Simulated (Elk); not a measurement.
# Energy-loss spectra of Cu3N at finite momentum

What would EELS show for Cu3N at finite q? The cell comes from an older database entry, whose edges can differ from later determinations, mostly by under a per cent.

Program: Elk 11.2.3 (patched build). Level of theory: DFT, PBE, all-electron APW+lo, Dirac cores, scalar-relativistic bands, RPA, finite momentum transfer. Results are calculated unless marked as measured.

The database entry behind the starting cell differs from later determinations by our own check (0.1 to 0.3 % short, probably kX units), so it need not match the best structure at ambient conditions.

**1. Set-up**

The structure is cubic, space group Pm-3m (No. 221). The conventional cell has a = 3.807 Å, b = 3.807 Å, c = 3.807 Å, α = 90.00°, β = 90.00°, γ = 90.00°. Nearest to Cu lie 2 N at 1.90 Å. Nearest to N lie 6 Cu at 1.90 Å. Farther neighbours and most contacts between anions are not listed.

As a file:

```cif
data_structure
_symmetry_space_group_name_H-M 'Pm-3m'
_symmetry_Int_Tables_number 221
_cell_length_a 3.8070
_cell_length_b 3.8070
_cell_length_c 3.8070
_cell_angle_alpha 90.000
_cell_angle_beta 90.000
_cell_angle_gamma 90.000
_cell_volume 55.18
loop_
_atom_site_label
_atom_site_type_symbol
_atom_site_symmetry_multiplicity
_atom_site_Wyckoff_symbol
_atom_site_fract_x
_atom_site_fract_y
_atom_site_fract_z
_atom_site_occupancy
Cu1 Cu 3 d 0.00000 0.00000 0.50000 1
N1 N 1 a 0.00000 0.00000 0.00000 1
```

**2. Ground state**

First the ground state: is it a metal or has it a gap?

This step: DFT, PBE, all-electron APW+lo, Dirac cores, scalar-relativistic bands, ground state (Elk 11.2.3 (patched build)).

Input file elk.in:

```
tasks
  0
  120

xctype
  20

nempty
  14

lorbcnd
  .true.

rgkmax
  7.0

swidth
  0.0018375

maxscl
  100

epsengy
  1e-05

sppath
  './'

avec
  7.194187356450 0.000000000000 0.000000000000
  0.000000000000 7.194187356450 0.000000000000
  0.000000000000 0.000000000000 7.194187356450

atoms
  2
  'Cu.in'
  3
  0.000000000000 0.000000000000 0.500000000000   0.000 0.000 0.000
  0.000000000000 0.500000000000 0.000000000000   0.000 0.000 0.000
  0.500000000000 0.000000000000 0.000000000000   0.000 0.000 0.000
  'N.in'
  1
  0.000000000000 0.000000000000 0.000000000000   0.000 0.000 0.000

ngridk
  8 8 8
```

On the command line:

```sh
> OMP_NUM_THREADS=4 elk
```

Numbers of over 12 decimals in the logs are rounded to 6 here.

The log of the run:

```text
┌─────────────────────────┐
│ Elk code version 11.2.3 │
└─────────────────────────┘

All units are atomic (Hartree, Bohr, etc.)

┌─────────────────────────────────────────────────┐
│ Ground-state run starting from atomic densities │
└─────────────────────────────────────────────────┘

Lattice vectors :
   7.194187356       0.000000000       0.000000000
   0.000000000       7.194187356       0.000000000
   0.000000000       0.000000000       7.194187356

Reciprocal lattice vectors :
  0.8733697075       0.000000000       0.000000000
[...]
muffin-tins (core leakage)
  species : 1 (Cu)
[...]
atom 3                    :    27.44902832     (  0.1257382746E-02)
  species : 2 (N)
   atom 1                    :    5.722642088     (  0.3315645238E-05)
 total in muffin-tins        :    88.06972705
 total calculated charge     :    93.99612254
 total charge                :    94.00000000
 error                       :   0.3877455776E-02

┌──────────────────────────────┐
│ Self-consistent loop stopped │
└──────────────────────────────┘

Warning : core states of species 1 leak from the muffin-tin :   0.1257382746E-02

Wrote STATE.OUT
[key lines of the parts left out:]
total energy                :     -5019.7854444763
```

Run time: 33 s. Hardware: 4 threads of Arm Neoverse V1, shared host; peak memory 0.18 GiB.

Numbers from this step:

```
total energy           : -5020 Ha
Fermi energy           : 5.361 eV
DOS at the Fermi level : 0.1206 states/eV/cell
```

There are states at the Fermi level within the smearing, so the occupations stay smeared.

**3. Loss at finite momentum**

At finite momentum transfer the loss function −Im 1/ε shows plasmons and single-particle transitions.

This step: DFT, PBE, all-electron APW+lo, Dirac cores, scalar-relativistic bands, RPA, finite momentum transfer (Elk 11.2.3 (patched build)).

elk.in, as its differences from that of step 2:

```diff
@@ -1,4 +1,12 @@
 tasks
-  0
-  120
+  320
+
+fxctype
+  1
+
+gmaxrf
+  2.2
+
+vecql
+  0.250000000000 0.000000000000 0.000000000000
 
@@ -17,9 +25,7 @@
 swidth
-  0.0018375
+  0.0073499
 
-maxscl
-  100
-
-epsengy
-  1e-05
+wplot
+  400 100 0
+  0.0 1.10248
```

On the command line:

```sh
> OMP_NUM_THREADS=4 elk
```

The log of the run:

```text
┌─────────────────────────────────┐
│ Elk code version 11.2.3 started │
└─────────────────────────────────┘

Info(readinput): the functional depends on the density's gradient
 muffin-tin radial points multiplied by    2.00000
 (not where nrmtscf is given)

┌────────────────────┐
│ Current task : 320 │
└────────────────────┘
Info(checkmt): changed muffin-tin radius of species 1 (Cu) from   2.4000 to   2.0269
Info(checkmt): changed muffin-tin radius of species 2 (N) from   1.8000 to   1.5202

Info(tddftlr):
 Dielectric tensor written to EPSILON_TDDFT.OUT
 Inverse written to EPSINV_TDDFT.OUT
 q-vector (lattice coordinates) :
  0.2500000000       0.000000000       0.000000000
 q-vector length :   0.2183424269

┌──────────────────┐
│ Elk code stopped │
└──────────────────┘
```

Wall time 19 min (4 threads); peak memory 0.25 GiB; 75 min of CPU time.

Read-outs, printed or worked out from the files:

- centre of weight of the strongest loss peak in the window: 15.55 eV

|q| = 0.41 Å⁻¹. The momentum lies along (1.00, 0.00, 0.00); sum at mesh points, not converged in k. The loss function −Im 1/ε(q,E), q = 0.41 Å⁻¹ by energy loss; read off at these points:

```csv
energy loss (eV),"loss function −Im 1/ε(q,E), q = 0.41 Å⁻¹"
1.0,0.00598
2.0,0.0252
3.0,0.0742
4.0,0.155
5.0,0.180
6.0,0.205
7.0,0.260
8.0,0.249
9.0,0.294
10.0,0.349
11.0,0.569
12.0,0.700
13.0,0.655
14.0,0.789
15.0,1.16
16.0,1.12
17.0,0.827
18.0,0.697
19.0,0.605
20.0,0.575
21.0,0.573
22.0,0.613
23.0,0.756
24.0,0.860
24.2,0.877
25.0,0.789
26.0,0.738
27.0,0.611
28.0,0.615
29.0,0.595
```

**4. What came out**

```
centre of weight of the strongest loss peak in the window (loss at finite momentum, q = 0.41 per Å) : 15.5 eV
```

In words: At q = 0.41 Å⁻¹ the loss function has distinct maxima near 12.2 eV, 15.1 eV, 22.8 eV and 24.1 eV. Heights and fine structure depend on the k-mesh and the broadening typed. The window ends at 30 eV, and stronger loss can lie above it. 

[Machine, clock and banner lines and Python warnings are left out of the logs.]

[Logs are printed without paths, hosts, clocks, repeated set-up lines and the standing remarks that a program may print on its own settings, such as how far it seeks lower states.]

[Hosts, paths, dates, database ids (printed as entryN), source tags and the programs' standing remarks are cut or masked in the printed files.]
